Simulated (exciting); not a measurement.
# O K-edge absorption of LaGaO3, all-electron BSE, part 2 of 2

Aim: the O K absorption edge of LaGaO3 with the electron–hole interaction treated explicitly, and what each term of the kernel does.

exciting sodium; X-ray absorption, core-level Bethe-Salpeter equation, exchange and statically screened direct term, Tamm-Dancoff, all-electron LAPW+lo LDA.

So far. Step 6 (Exchange alone): Maxima (height): 4.2 eV (0.70), 9.7 eV (0.59), 10.6 eV (0.57) and 19.1 eV (0.29). Against the independent-particle run the r.m.s. difference is 3 %. Step 7 (A changed run): What this input changed: empty states in the screening from 58 to 8.

**8. Coarser mesh**

Changed against the first singlet run: k mesh from 4×4×4 to 2×2×2.

input.xml

```
<input>
  <title>LaGaO3</title>
  <structure speciespath="." autormt="false" epslat="1.0e-5">
    <crystal>
      <basevect>7.3953600394 0.0000000000 0.0000000000</basevect>
      <basevect>0.0000000000 7.3953600394 0.0000000000</basevect>
      <basevect>0.0000000000 0.0000000000 7.3953600394</basevect>
    </crystal>
    <species speciesfile="La.xml" rmt="2.287">
      <atom coord="0.5000000000 0.5000000000 0.5000000000"/>
    </species>
    <species speciesfile="Ga.xml" rmt="2.079">
      <atom coord="0.0000000000 0.0000000000 0.0000000000"/>
    </species>
    <species speciesfile="O.xml" rmt="1.507">
      <atom coord="0.5000000000 0.0000000000 0.0000000000"/>
      <atom coord="0.0000000000 0.0000000000 0.5000000000"/>
      <atom coord="0.0000000000 0.5000000000 0.0000000000"/>
    </species>
  </structure>
  <groundstate do="skip" xctype="LDA_PW" ngridk="4 4 4" rgkmax="7" gmaxvr="14" nempty="8" swidth="0.001" maxscl="100" epsengy="1e-5"/>
  <xs xstype="BSE" ngridk="2 2 2" ngridq="2 2 2" vkloff="0.097 0.273 0.493" rgkmax="7" nempty="38" gqmax="3" lmaxapwwf="5" lmaxemat="2" broad="0.01654" tevout="true">
    <energywindow intv="18.052 19.669" points="439"/>
    <screening screentype="full" nempty="58"/>
    <BSE xas="true" xasspecies="3" xasatom="1" xasedge="K" bsetype="singlet" nstlxas="1 34"/>
    <qpointset>
      <qpoint>0 0 0</qpoint>
    </qpointset>
    <plan>
      <doonly task="xsgeneigvec"/>
      <doonly task="writepmatxs"/>
      <doonly task="scrgeneigvec"/>
      <doonly task="scrwritepmat"/>
      <doonly task="screen"/>
      <doonly task="scrcoulint"/>
      <doonly task="exccoulint"/>
    </plan>
  </xs>
</input>
```

input.xml for the last start (plan only)

```
  <plan>
    <doonly task="bse"/>
  </plan>
```

Command:

```
$ OMP_NUM_THREADS=1 mpirun -n 2 exciting
$ OMP_NUM_THREADS=2 exciting
```

Numbers of over 12 decimals in the logs are rounded to 6 here.

Log:

```text
| EXCITING SODIUM started for task xsgeneigvec ( 301)                          =
One-shot GS runs for BSE calculations
One-shot GS runs for k+qmt/2 grids
Info(xsgeneigvec): Generating eigenvectors for Q-point      1
Info(xsgeneigvec): Generation of eigenvectors finished
| EXCITING SODIUM started for task writepmatxs ( 320)                          =
Info(writepmatxs): Momentum matrix elements finished
| EXCITING SODIUM started for task scrgeneigvec ( 401)                         =
One-shot GS runs for BSE calculations
One-shot GS runs for k+qmt/2 grids
[...]
Info(setup_bse_block): Setting up RR part of hamiltonian
Info(setup_bse_block): Singlet spin state
Info(bse): Diagonalizing RR Hamiltonian (TDA)
Info(bse): Invoking Lapack routine ZHEEVR
       544 eigen solutions found in the interval:
         i1=       1 i2=     544
Info(bse): Writing excition energies and oscillator strengths to text file.
Info(makespectrum_dist): Making spectrum using formula for coupling with time reversed AR basis.
Info(makespectrum_dist): Using formalism for vanishing momentum transfer.
Info(writederived): Writing quantities derived from the macroscopic dielectric function.
Info(bselauncher): Spectrum finished for iqmt=  1
Info(bselauncher): All done for BSE type singlet
```

The job ended after 2.9 min (2 MPI ranks of Arm Neoverse V1, shared host).

Wall time by task: xsgeneigvec 9.2 s, writepmatxs 5 s, scrgeneigvec 6.1 s, scrwritepmat 4.4 s, screen 23 s, scrcoulint 23 s, exccoulint 98 s, bse 2 s.

These settings are cheaper. The spectrum differs from the singlet run by 20 % r.m.s. The highest maximum lies at 1.9 eV (1.06), against 1.5 eV (1.00). The first bright state moves from -0.44 to -0.59 eV. The lowest bare transition of this run lies at 0.49 eV, against 0.23. A coarse mesh samples few band energies, and it inflates the long-range part of the attraction.

```
E (eV)  first run  this run
  -4.0       0.02      0.02
  -3.0       0.03      0.03
  -2.0       0.06      0.06
  -1.0       0.16      0.19
   0.0       0.49      0.43
   1.0       0.70      0.59
   2.0       0.84      1.05
   3.0       0.67      0.74
   4.0       0.34      0.32
   5.0       0.25      0.27
   6.0       0.30      0.31
   7.0       0.47      0.30
   8.0       0.66      0.50
   9.0       0.30      0.38
  10.0       0.31      0.27
  11.0       0.30      0.25
  12.0       0.27      0.39
  13.0       0.15      0.15
  14.0       0.10      0.12
  15.0       0.08      0.07
  16.0       0.15      0.18
  17.0       0.20      0.29
  18.0       0.20      0.20
  19.0       0.13      0.09
  20.0       0.10      0.08
  21.0       0.09      0.08
```

**9. The levels of theory side by side**

```
  level  curve passes 0.15 (eV)  highest maximum (eV)  its height
     IP                     0.6                   4.1        0.71
    RPA                     0.7                   4.2        0.70
singlet                    -1.0                   1.5        1.00
```

```
E (eV)    IP   RPA  singlet
  -4.0  0.01  0.01     0.02
  -3.0  0.01  0.01     0.03
  -2.0  0.02  0.02     0.06
  -1.0  0.03  0.03     0.16
   0.0  0.07  0.06     0.49
   1.0  0.20  0.19     0.70
   2.0  0.27  0.26     0.84
   3.0  0.46  0.44     0.67
   4.0  0.70  0.68     0.34
   5.0  0.40  0.40     0.25
   6.0  0.24  0.24     0.30
   7.0  0.25  0.24     0.47
   8.0  0.36  0.35     0.66
   9.0  0.49  0.47     0.30
  10.0  0.56  0.56     0.31
  11.0  0.52  0.54     0.30
  12.0  0.47  0.49     0.27
  13.0  0.43  0.45     0.15
  14.0  0.24  0.25     0.10
  15.0  0.16  0.17     0.08
  16.0  0.11  0.11     0.15
  17.0  0.19  0.19     0.20
  18.0  0.23  0.23     0.20
  19.0  0.29  0.29     0.13
  20.0  0.20  0.21     0.10
  21.0  0.15  0.16     0.09
```

**10. Results**

| Quantity | Value |
| --- | --- |
| absorber and edge | O K, atom 3 |
| surroundings | 2 Ga at 1.96 Å (linear, site symmetry 4/mmm) |
| first bright state | -0.44 eV from the Kohn–Sham onset, on this mesh |
| highest maximum | 1.5 eV |
| cost of the BSE run | 39 min on 2 MPI ranks of Arm Neoverse V1, shared host; the last task ran on as many threads |

**Reading.** Is a core exciton bound? Undecided on this mesh: the first bright state (over 5 % of the brightest) lies at -0.44 eV from the Kohn–Sham onset and at -0.67 eV from the lowest bare transition of its own mesh; weaker or dark states reach down to -0.54 eV. Exchange alone changes the independent-particle spectrum by 3 % r.m.s. With 64 k points the binding energies are rough, and fine structure above the first lines is partly noise of the mesh. Exchange and the short-range direct term aren't converged in the kernel cutoff. The zero comes from the unshifted 4×4×4 ground-state mesh; it is exact only where the band minimum lies on that mesh. The Kohn–Sham onset, 503 eV, is no photon energy: the scale needs a rigid shift. No quasiparticle correction widens the gap or stretches the bands. Vibrations and energy-dependent lifetimes are left out. The structure is a Materials Project entry, computed there, and may be a hypothetical form.

[Banner, clock and machine lines of the logs are left out without a mark of their own.]

[Logs are printed without paths, hosts, clocks, repeated set-up lines and the standing remarks that a program may print on its own settings, such as how far it seeks lower states.]

[Hosts, paths, dates, database ids (printed as entryN), source tags and the programs' standing remarks are cut or masked in the printed files.]
